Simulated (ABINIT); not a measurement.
# Quasiparticle gap of Mg2Si (Fm-3m) in ABINIT, part 2 of 3

How does a plane-wave GW calculation on Mg2Si (Fm-3m) run from the first input to the gap?

ABINIT 10.8.3; LDA and many-body steps on it, plane waves. Known limits of the many-body steps: not at the basis limit; mesh may overstate the screening; coarse k mesh.

So far. Step 2 (Ground state): The gap is indirect, with the least direct gap 1.56 eV higher.

## 3. Bands along the symmetry lines

Level of this step: DFT, LDA, plane waves, norm-conserving pseudopotentials (ABINIT).

Levels along a band path, at the cheap level, show where the edges lie and whether the meshes to come will hold them.

Contents of run.abi:

```
acell 3*1.0 Angstrom
rprim 
  -0.000000000000 3.175000000000 3.175000000000
  3.175000000000 -0.000000000000 3.175000000000
  3.175000000000 3.175000000000 -0.000000000000
ntypat 2
znucl 12 14
natom 3
typat 1 1 2
xred 
  0.250000000000 0.250000000000 0.250000000000
  0.750000000000 0.750000000000 0.750000000000
  0.000000000000 0.000000000000 0.000000000000
pp_dirpath "pseudos"
pseudos "Mg.upf, Si.upf"
ecut 38
iscf -2
irdden 1
kptopt 0
nkpt 50
kpt 
  0.00000000 0.00000000 0.00000000
  0.06250000 0.00000000 0.06250000
  0.12500000 0.00000000 0.12500000
  0.18750000 0.00000000 0.18750000
  0.25000000 0.00000000 0.25000000
  0.31250000 0.00000000 0.31250000
  0.37500000 0.00000000 0.37500000
  0.43750000 0.00000000 0.43750000
  0.50000000 0.00000000 0.50000000
  0.51562500 0.03125000 0.51562500
  0.53125000 0.06250000 0.53125000
  0.54687500 0.09375000 0.54687500
  0.56250000 0.12500000 0.56250000
  0.57812500 0.15625000 0.57812500
  0.59375000 0.18750000 0.59375000
  0.60937500 0.21875000 0.60937500
  0.62500000 0.25000000 0.62500000
  0.37500000 0.37500000 0.75000000
  0.32812500 0.32812500 0.65625000
  0.28125000 0.28125000 0.56250000
  0.23437500 0.23437500 0.46875000
  0.18750000 0.18750000 0.37500000
  0.14062500 0.14062500 0.28125000
  0.09375000 0.09375000 0.18750000
  0.04687500 0.04687500 0.09375000
  0.00000000 0.00000000 0.00000000
  0.06250000 0.06250000 0.06250000
  0.12500000 0.12500000 0.12500000
  0.18750000 0.18750000 0.18750000
  0.25000000 0.25000000 0.25000000
  0.31250000 0.31250000 0.31250000
  0.37500000 0.37500000 0.37500000
  0.43750000 0.43750000 0.43750000
  0.50000000 0.50000000 0.50000000
  0.50000000 0.46875000 0.53125000
  0.50000000 0.43750000 0.56250000
  0.50000000 0.40625000 0.59375000
  0.50000000 0.37500000 0.62500000
  0.50000000 0.34375000 0.65625000
  0.50000000 0.31250000 0.68750000
  0.50000000 0.28125000 0.71875000
  0.50000000 0.25000000 0.75000000
  0.50000000 0.21875000 0.71875000
  0.50000000 0.18750000 0.68750000
  0.50000000 0.15625000 0.65625000
  0.50000000 0.12500000 0.62500000
  0.50000000 0.09375000 0.59375000
  0.50000000 0.06250000 0.56250000
  0.50000000 0.03125000 0.53125000
  0.50000000 0.00000000 0.50000000
istwfk *1
nband 22
nbdbuf 5
tolwfr 1e-07
nstep 50
prtwf 0
prtvol 0
indata_prefix "in"
outdata_prefix "out"
tmpdata_prefix "tmp"
```

Started as:

```bash
OMP_NUM_THREADS=1 mpirun -n 4 abinit run.abi > log
```

Numbers of over 12 decimals in the logs are rounded to 6 here.

What it wrote:

```text
.Version 10.8.3 of ABINIT. v10.8.2 released Aug 2026.

 Symmetries : space group Fm -3 m (#225); Bravais cF (face-center cubic)
[... echo of the input left out ...]
== DATASET  1 ==================================================================
-   mpi_nproc: 4, omp_nthreads: 1 (-1 if OMP is not activated)

--- !DatasetInfo
iteration_state: {dtset: 1, }
dimensions: {natom: 3, nkpt: 50, mband: 22, nsppol: 1, nspinor: 1, nspden: 1, mpw: 4909, }
cutoff_energies: {ecut:  38.0, pawecutdg:  -1.0, }
electrons: {nelect:   2.40000000E+01, charge:   0.00000000E+00, occopt:   1.00000000E+00, tsmear:   1.00000000E-02, }

 Real(R)+Recip(G) space primitive vectors, cartesian coordinates (Bohr,Bohr^-1):
 R(1)=  0.0000000  5.9998804  5.9998804  G(1)= -0.0833350  0.0833350  0.0833350
 R(2)=  5.9998804  0.0000000  5.9998804  G(2)=  0.0833350 -0.0833350  0.0833350
 R(3)=  5.9998804  5.9998804  0.0000000  G(3)=  0.0833350  0.0833350 -0.0833350
 Unit cell volume ucvol=  4.3197418E+02 bohr^3
 Angles (23,13,12)=  6.00000000E+01  6.00000000E+01  6.00000000E+01 degrees

 getcut: wavevector=  0.0000  0.0000  0.0000  ngfft=  48  48  48
         ecut(hartree)=     38.000   => boxcut(ratio)=   2.03858

--- Pseudopotential description ------------------------------------------------
- Mg Generated using ONCVPSP code by D. R. Hamann
- 12.00000  10.00000  180309                  znucl, zion, pspdat
12 -1012 1 -1 1510                            pspcod,pspxc,lmax,lloc,mmax
     nproj     2     2     0
  pspatm : epsatm=    9.23542517
         --- l  ekb(1:nproj) -->
             0    2.239033   -0.828749
             1   -6.545315   -2.523783
 pspatm: atomic psp has been read  and splines computed

- Si Generated using ONCVPSP code by D. R. Hamann
- 14.00000   4.00000  180309                  znucl, zion, pspdat
12 -1012 2 -1 1510                            pspcod,pspxc,lmax,lloc,mmax
     nproj     2     2     2
  pspatm : epsatm=    6.67003958
         --- l  ekb(1:nproj) -->
             0    5.565958    0.856966
[...]
pspatm: atomic psp has been read  and splines computed

--------------------------------------------------------------------------------

================================================================================
 prteigrs : about to open file out_EIG
 Non-SCF case, kpt    1 (  0.00000  0.00000  0.00000), residuals and eigenvalues=
  1.62E-08  2.45E-08  9.05E-09  5.14E-08  6.78E-08  8.82E-09  1.60E-08  4.36E-08
  1.79E-08  2.72E-08  3.60E-08  2.10E-08  2.14E-08  2.74E-08  2.28E-08  7.93E-08
  1.29E-08  1.89E-08  3.48E-08  2.01E-08  7.60E-08  1.85E-07
 -2.6173E+00 -2.6171E+00 -1.4205E+00 -1.4205E+00 -1.4205E+00 -1.4199E+00
 -1.4199E+00 -1.4199E+00 -1.8449E-01  1.5124E-01  1.5124E-01  1.5124E-01
[...]
3.7926E-01  4.1596E-01  4.1596E-01  4.1596E-01
 Non-SCF case, kpt    2 (  0.06250  0.00000  0.06250), residuals and eigenvalues=
[...]
3.8856E-01  4.1926E-01  4.1926E-01  4.3589E-01
 Non-SCF case, kpt    3 (  0.12500  0.00000  0.12500), residuals and eigenvalues=
[...]
4.1275E-01  4.2928E-01  4.2928E-01  4.6396E-01
[...]
Non-SCF case, kpt   49 (  0.50000  0.03125  0.53125), residuals and eigenvalues=
[...]
Non-SCF case, kpt   50 (  0.50000  0.00000  0.50000), residuals and eigenvalues=
[...]
--- !ResultsGS
iteration_state: {dtset: 1, }
comment   : Summary of ground state results
lattice_vectors:
- [ -0.0000000,   5.9998804,   5.9998804, ]
- [  5.9998804,  -0.0000000,   5.9998804, ]
- [  5.9998804,   5.9998804,  -0.0000000, ]
lattice_lengths: [   8.48511,    8.48511,    8.48511, ]
lattice_angles: [ 60.000,  60.000,  60.000, ] # degrees, (23, 13, 12)
lattice_volume:   4.3197418E+02
convergence: {deltae:  0.000E+00, res2:  0.000E+00, residm:  9.902E-08, diffor:  0.000E+00, }
etotal    :  -1.22838679E+02
entropy   :   0.00000000E+00
fermie    :   1.51242245E-01
cartesian_stress_tensor: null
pressure_GPa: null
xred      :
- [  2.5000E-01,   2.5000E-01,   2.5000E-01, Mg]
- [  7.5000E-01,   7.5000E-01,   7.5000E-01, Mg]
- [  0.0000E+00,   0.0000E+00,   0.0000E+00, Si]
cartesian_forces: null
force_length_stats: {min: null, max: null, mean: null, }

 Integrated electronic density in atomic spheres:
 ------------------------------------------------
 Atom  Sphere_radius  Integrated_density
[...]
================================================================================

 ----iterations are completed or convergence reached----

 Mean square residual over all n,k,spin=   36.498E-09; max=  99.023E-09
 reduced coordinates (array xred) for    3 atoms
[...]
0.750000000000      0.750000000000      0.750000000000
       0.000000000000      0.000000000000      0.000000000000

 cartesian coordinates (angstrom) at end:
[...]
2      4.762500     4.762500     4.762500
    3      0.000000     0.000000     0.000000
 length scales=  1.889726125908  1.889726125908  1.889726125908 bohr
              =  1.000000000000  1.000000000000  1.000000000000 angstroms
 prteigrs : about to open file out_EIG
 Eigenvalues (hartree) for nkpt=  50  k points:
 kpt#   1, nband= 22, wtk=  1.00000, kpt=  0.0000  0.0000  0.0000 (reduced coord)
[...]
kpt#   2, nband= 22, wtk=  1.00000, kpt=  0.0625  0.0000  0.0625 (reduced coord)
[...]
kpt#   3, nband= 22, wtk=  1.00000, kpt=  0.1250  0.0000  0.1250 (reduced coord)
[...]
kpt#  49, nband= 22, wtk=  1.00000, kpt=  0.5000  0.0313  0.5313 (reduced coord)
[...]
0.44036    0.45785    0.47477    0.49824    0.50421    0.54889
 kpt#  50, nband= 22, wtk=  1.00000, kpt=  0.5000  0.0000  0.5000 (reduced coord)
  -2.61721   -2.61717   -1.42059   -1.42051   -1.42051   -1.41984   -1.41984   -1.41978
  -0.11118   -0.01332    0.07934    0.07934    0.15705    0.16223    0.43883    0.43883
   0.45776    0.45776    0.46877    0.48696    0.49878    0.54475

== END DATASET(S) ==============================================================
================================================================================

 -outvars: echo values of variables after computation  --------
            nband          22
             nkpt          50
          spgroup         225
 [... the other variables as echoed above ...]

 Calculation completed.
```

It took 17 s on 4 MPI ranks of Arm Neoverse V1, shared host; peak memory 0.35 GiB; 67 s of CPU time.

Numbers from this step:

```yaml
gap: 0.1581 eV
k_of_the_valence_top: 0, 0, 0
k_of_the_conduction_bottom: 0.5, 0, 0.5
least_direct_gap: 1.714 eV
```

The gap is 0.158 eV, as in the run before at this level.

The electronic bands at the labelled points (eV, zero at the top of the highest filled band):

| point | band 9 | band 10 | band 11 | band 12 | band 13 | band 14 | band 15 | band 16 |
| --- | --- | --- | --- | --- | --- | --- | --- | --- |
| Γ | -9.14 | 0.00 | 0.00 | 0.00 | 1.71 | 2.50 | 2.50 | 2.50 |
| halfway | -8.41 | -2.46 | -1.26 | -1.26 | 1.12 | 1.74 | 4.73 | 4.73 |
| X | -7.14 | -4.48 | -1.96 | -1.96 | 0.16 | 0.30 | 7.83 | 7.83 |
| halfway | -7.13 | -4.37 | -2.62 | -1.87 | 0.32 | 1.19 | 6.99 | 7.18 |
| U | -7.16 | -4.05 | -3.47 | -1.64 | 0.62 | 2.92 | 5.82 | 5.97 |
| jump to K | -7.16 | -4.05 | -3.47 | -1.64 | 0.62 | 2.92 | 5.82 | 5.97 |
| halfway | -8.34 | -2.93 | -1.99 | -0.39 | 2.28 | 3.29 | 3.40 | 3.72 |
| Γ | -9.14 | 0.00 | 0.00 | 0.00 | 1.71 | 2.50 | 2.50 | 2.50 |
| halfway | -8.59 | -2.82 | -0.44 | -0.44 | 1.53 | 2.97 | 2.97 | 4.72 |
| L | -7.70 | -4.79 | -0.71 | -0.71 | 1.12 | 2.51 | 2.51 | 4.91 |
| halfway | -7.44 | -4.41 | -2.52 | -1.48 | 2.11 | 2.31 | 4.45 | 5.00 |
| W | -7.09 | -3.64 | -3.64 | -2.67 | 2.65 | 3.48 | 3.48 | 3.83 |
| halfway | -7.12 | -4.26 | -2.69 | -2.38 | 1.13 | 1.41 | 5.80 | 5.93 |
| X | -7.14 | -4.48 | -1.96 | -1.96 | 0.16 | 0.30 | 7.83 | 7.83 |

The electronic bands as a text plot (rows in eV, shown from -8.0 to 3.9 only):

```
    3.7 |                     +++++++                +   ++
    3.2 |  ++             +     +++      ++++       +    + +
    2.7 |+++++           +       ++++++++++  +++++++   +++++
    2.2 | +++                   ++++++  +++         +++++   +
    1.7 |+   +++        +     ++      ++   ++       +
    1.2 |     ++++     +   +++               +++++++         ++
    0.7 |       +++   +  ++                                   ++
    0.2 |*         ++++++          ******                       +
   -0.3 | ***                   ***  *  *******
   -0.8 |  ***              ****   **          ******
   -1.3 |     **           *     ****    **         ***
   -1.8 |    *  ***********     *          *         * *        *
   -2.3 |     **      *          **                   * **   ***
   -2.8 |              **     ***           *          *  ****
   -3.3 |       **       ** ****                        *  **
   -3.8 |         *        ***               **         *****
   -4.3 |          ********                    *      **     ****
   -4.8 |                                       ******
   -5.3 |
   -5.8 |
   -6.3 |
   -6.8 |
   -7.3 |          *********                          ***********
   -7.8 |         *         ****                ******
         Γ           X  U|K            Γ         L        W     X
```

## 4. Empty states on the mesh, 4×4×4 mesh, 1182 bands

The sums over transitions need many empty states on a uniform mesh; this step solves for them.

Contents of run.abi:

```
acell 3*1.0 Angstrom
rprim 
  -0.000000000000 3.175000000000 3.175000000000
  3.175000000000 -0.000000000000 3.175000000000
  3.175000000000 3.175000000000 -0.000000000000
ntypat 2
znucl 12 14
natom 3
typat 1 1 2
xred 
  0.250000000000 0.250000000000 0.250000000000
  0.750000000000 0.750000000000 0.750000000000
  0.000000000000 0.000000000000 0.000000000000
pp_dirpath "pseudos"
pseudos "Mg.upf, Si.upf"
ecut 38
ngkpt 4 4 4
nshiftk 1
shiftk 0 0 0
kptopt 1
chksymbreak 0
irdden 1
istwfk *1
nband 1182
prtvol 0
optdriver 6
gwr_task "HDIAGO"
paral_kgb 0
occopt 1
indata_prefix "in"
outdata_prefix "out"
tmpdata_prefix "tmp"
```

What it wrote:

```text
[banner, memory and clock lines left out]
.Version 10.8.3 of ABINIT. v10.8.2 released Aug 2026.

 Symmetries : space group Fm -3 m (#225); Bravais cF (face-center cubic)
[... echo of the input left out ...]
== DATASET  1 ==================================================================
-   mpi_nproc: 4, omp_nthreads: 1 (-1 if OMP is not activated)

--- !DatasetInfo
iteration_state: {dtset: 1, }
dimensions: {natom: 3, nkpt: 8, mband: 1182, nsppol: 1, nspinor: 1, nspden: 1, mpw: 4909, }
cutoff_energies: {ecut:  38.0, pawecutdg:  -1.0, }
electrons: {nelect:   2.40000000E+01, charge:   0.00000000E+00, occopt:   1.00000000E+00, tsmear:   1.00000000E-02, }

.Using double precision arithmetic; gwpc =  8

- Reading GS density from: in_DEN

--- Pseudopotential description ------------------------------------------------
- Mg Generated using ONCVPSP code by D. R. Hamann
- 12.00000  10.00000  180309                  znucl, zion, pspdat
12 -1012 1 -1 1510                            pspcod,pspxc,lmax,lloc,mmax
     nproj     2     2     0
  pspatm : epsatm=    9.23542517
         --- l  ekb(1:nproj) -->
             0    2.239033   -0.828749
             1   -6.545315   -2.523783
 pspatm: atomic psp has been read  and splines computed

- Si Generated using ONCVPSP code by D. R. Hamann
- 14.00000   4.00000  180309                  znucl, zion, pspdat
12 -1012 2 -1 1510                            pspcod,pspxc,lmax,lloc,mmax
     nproj     2     2     2
  pspatm : epsatm=    6.67003958
         --- l  ekb(1:nproj) -->
             0    5.565958    0.856966
             1    2.726111    0.629828
             2   -2.124804   -0.444604
 pspatm: atomic psp has been read  and splines computed

   6.03381358E+02                                ecore*ucvol(ha*bohr**3)

 Total charge density [el/Bohr^3]
)     Maximum=    3.3706E+00  at reduced coord.    0.7292    0.7708    0.7917
)     Minimum=    1.2925E-03  at reduced coord.    0.0000    0.0000    0.0000
   Integrated=    2.4000E+01

 === KS gaps after direct diagonalization ===
 Indirect band gap semiconductor
 Fundamental gap:     0.158 (eV)
   VBM:     4.116 (eV) at k: [ 0.0000E+00,  0.0000E+00,  0.0000E+00]
   CBM:     4.274 (eV) at k: [ 5.0000E-01,  5.0000E-01,  0.0000E+00]
 Direct gap:         1.713 (eV) at k: [ 0.0000E+00,  0.0000E+00,  0.0000E+00]

== END DATASET(S) ==============================================================

 -outvars: echo values of variables after computation  --------
           etotal      0.0000000000E+00
            nband        1182
             nkpt           8
          spgroup         225
 [... the other variables as echoed above ...]

 Calculation completed.
```

Run time: 2.9 min. Hardware: 4 MPI ranks; peak memory 5.6 GiB.

This step gave:

- gap: 0.1581 eV
- k of the valence top: 0, 0, 0
- k of the conduction bottom: 0.5, 0.5, 0
- least direct gap: 1.713 eV
- k points computed: 8
- lowest point of the top converged band, above the valence top: 385.8614 eV

On this mesh the gap is 0.158 eV.

## 5. Screening, 4×4×4 mesh, 813 bands, screening to 390.5 eV

The RPA dielectric matrix is built and inverted for each q.

This step: RPA screening on LDA, plane waves, norm-conserving pseudopotentials.

run.abi: that of step 4 with these lines changed.

```diff
@@ -21,10 +21,11 @@
 chksymbreak 0
-irdden 1
 istwfk *1
-nband 1182
-prtvol 0
-optdriver 6
-gwr_task "HDIAGO"
-paral_kgb 0
 occopt 1
+irdwfk 1
+optdriver 3
+nband 813
+ecuteps 14.35
+inclvkb 2
+awtr 1
+symchi 1
 indata_prefix "in"
```

What it wrote:

```text
.Version 10.8.3 of ABINIT. v10.8.2 released Aug 2026.

 Symmetries : space group Fm -3 m (#225); Bravais cF (face-center cubic)
[... echo of the input left out ...]
== DATASET  1 ==================================================================
-   mpi_nproc: 4, omp_nthreads: 1 (-1 if OMP is not activated)

--- !DatasetInfo
iteration_state: {dtset: 1, }
dimensions: {natom: 3, nkpt: 8, mband: 813, nsppol: 1, nspinor: 1, nspden: 1, mpw: 4909, }
cutoff_energies: {ecut:  38.0, pawecutdg:  -1.0, }
electrons: {nelect:   2.40000000E+01, charge:   0.00000000E+00, occopt:   1.00000000E+00, tsmear:   1.00000000E-02, }

 SCREENING: Calculation of the susceptibility and dielectric matrices

 Based on a program developped by R.W. Godby, V. Olevano, G. Onida, and L. Reining.
 Incorporated in ABINIT by V. Olevano, G.-M. Rignanese, and M. Torrent.
.Using double precision arithmetic ; gwpc =  8

[... cell and pseudopotentials left out ...]
--------------------------------------------------------------------------------

 ==== K-mesh for the wavefunctions ====
 Number of points in the irreducible wedge :     8
[... list of points left out ...]
 Together with 48 symmetry operations and time-reversal symmetry
 yields    64 points in the full Brillouin Zone.

 ==== Q-mesh for the screening function ====
 Number of points in the irreducible wedge :     8
[... list of points left out ...]
 Together with 48 symmetry operations and time-reversal symmetry
 yields    64 points in the full Brillouin Zone.

 setmesh: FFT mesh size selected  =    40x   40x   40
          total number of points  =        64000

 vcoul_init : cutoff-mode = AUXILIARY_FUNCTION
 q-points for optical limit:   1
     1)      0.000010    0.000020    0.000030

- screening: taking advantage of time-reversal symmetry
- Maximum band index for partially occupied states nbvw = 12
- Remaining bands to be divided among processors   nbcw = 801
- Number of bands treated by each node ~200

 Number of electrons calculated from density =   24.0000; Expected =   24.0000
 average of density, n =  0.055559
 r_s =    1.6257
 omega_plasma =   22.7370 [eV]

 calculating chi0 at frequencies [eV] :
  1    0.000000E+00    0.000000E+00
  2    0.000000E+00    2.273696E+01

--------------------------------------------------------------------------------
  q-point number  1        q = ( 0.000000, 0.000000, 0.000000) [r.l.u.]
--------------------------------------------------------------------------------
[... chi0 elements left out ...]
 For q-point:  0.000010 0.000020 0.000030
  dielectric constant =  30.8944
  dielectric constant without local fields =  35.1142

  Average fulfillment of the sum rule on Im[epsilon] for q-point    1 :    101.36  [%]
[... wings left out ...]
  q-point number  2        q = ( 0.250000, 0.000000, 0.000000) [r.l.u.]
--------------------------------------------------------------------------------
[... chi0 elements left out ...]
  Average fulfillment of the sum rule on Im[epsilon] for q-point    2 :    104.88  [%]

 [... 6 further q-points ...]
```

Elapsed: 34 min, on 4 MPI ranks; peak memory 8.1 GiB.

Numbers from this step:

```
ε∞ with local fields, on this mesh, along the program's q direction : 30.89
the same without local fields                                       : 35.11
plasma frequency                                                    : 22.74 eV
plane waves in the screening matrix                                 : 1139
```

Local fields lower ε∞ by 12 %.

[end of part 2 of 3]

[Paths, hosts, dates, memory and timing lines, banners, echoed tables and standing remarks are left out of the program output.]

[Logs are printed without paths, hosts, clocks, repeated set-up lines and the standing remarks that a program may print on its own settings, such as how far it seeks lower states.]

[Runs of the session that timed out or met a known fault of the program may be left out.]

[Hosts, paths, dates, database ids (printed as entryN), source tags and the programs' standing remarks are cut or masked in the printed files.]

[G0W0 gaps are taken among the corrected bands and points alone; a level outside them can change the order at an edge.]

[Where the unnamed code stands beside ABINIT at settings called matched, ABINIT's density can come from a denser mesh and the files from another edition; pairs whose starting gaps differed by over 0.03 eV were left out, so agreement reads better than it is.]
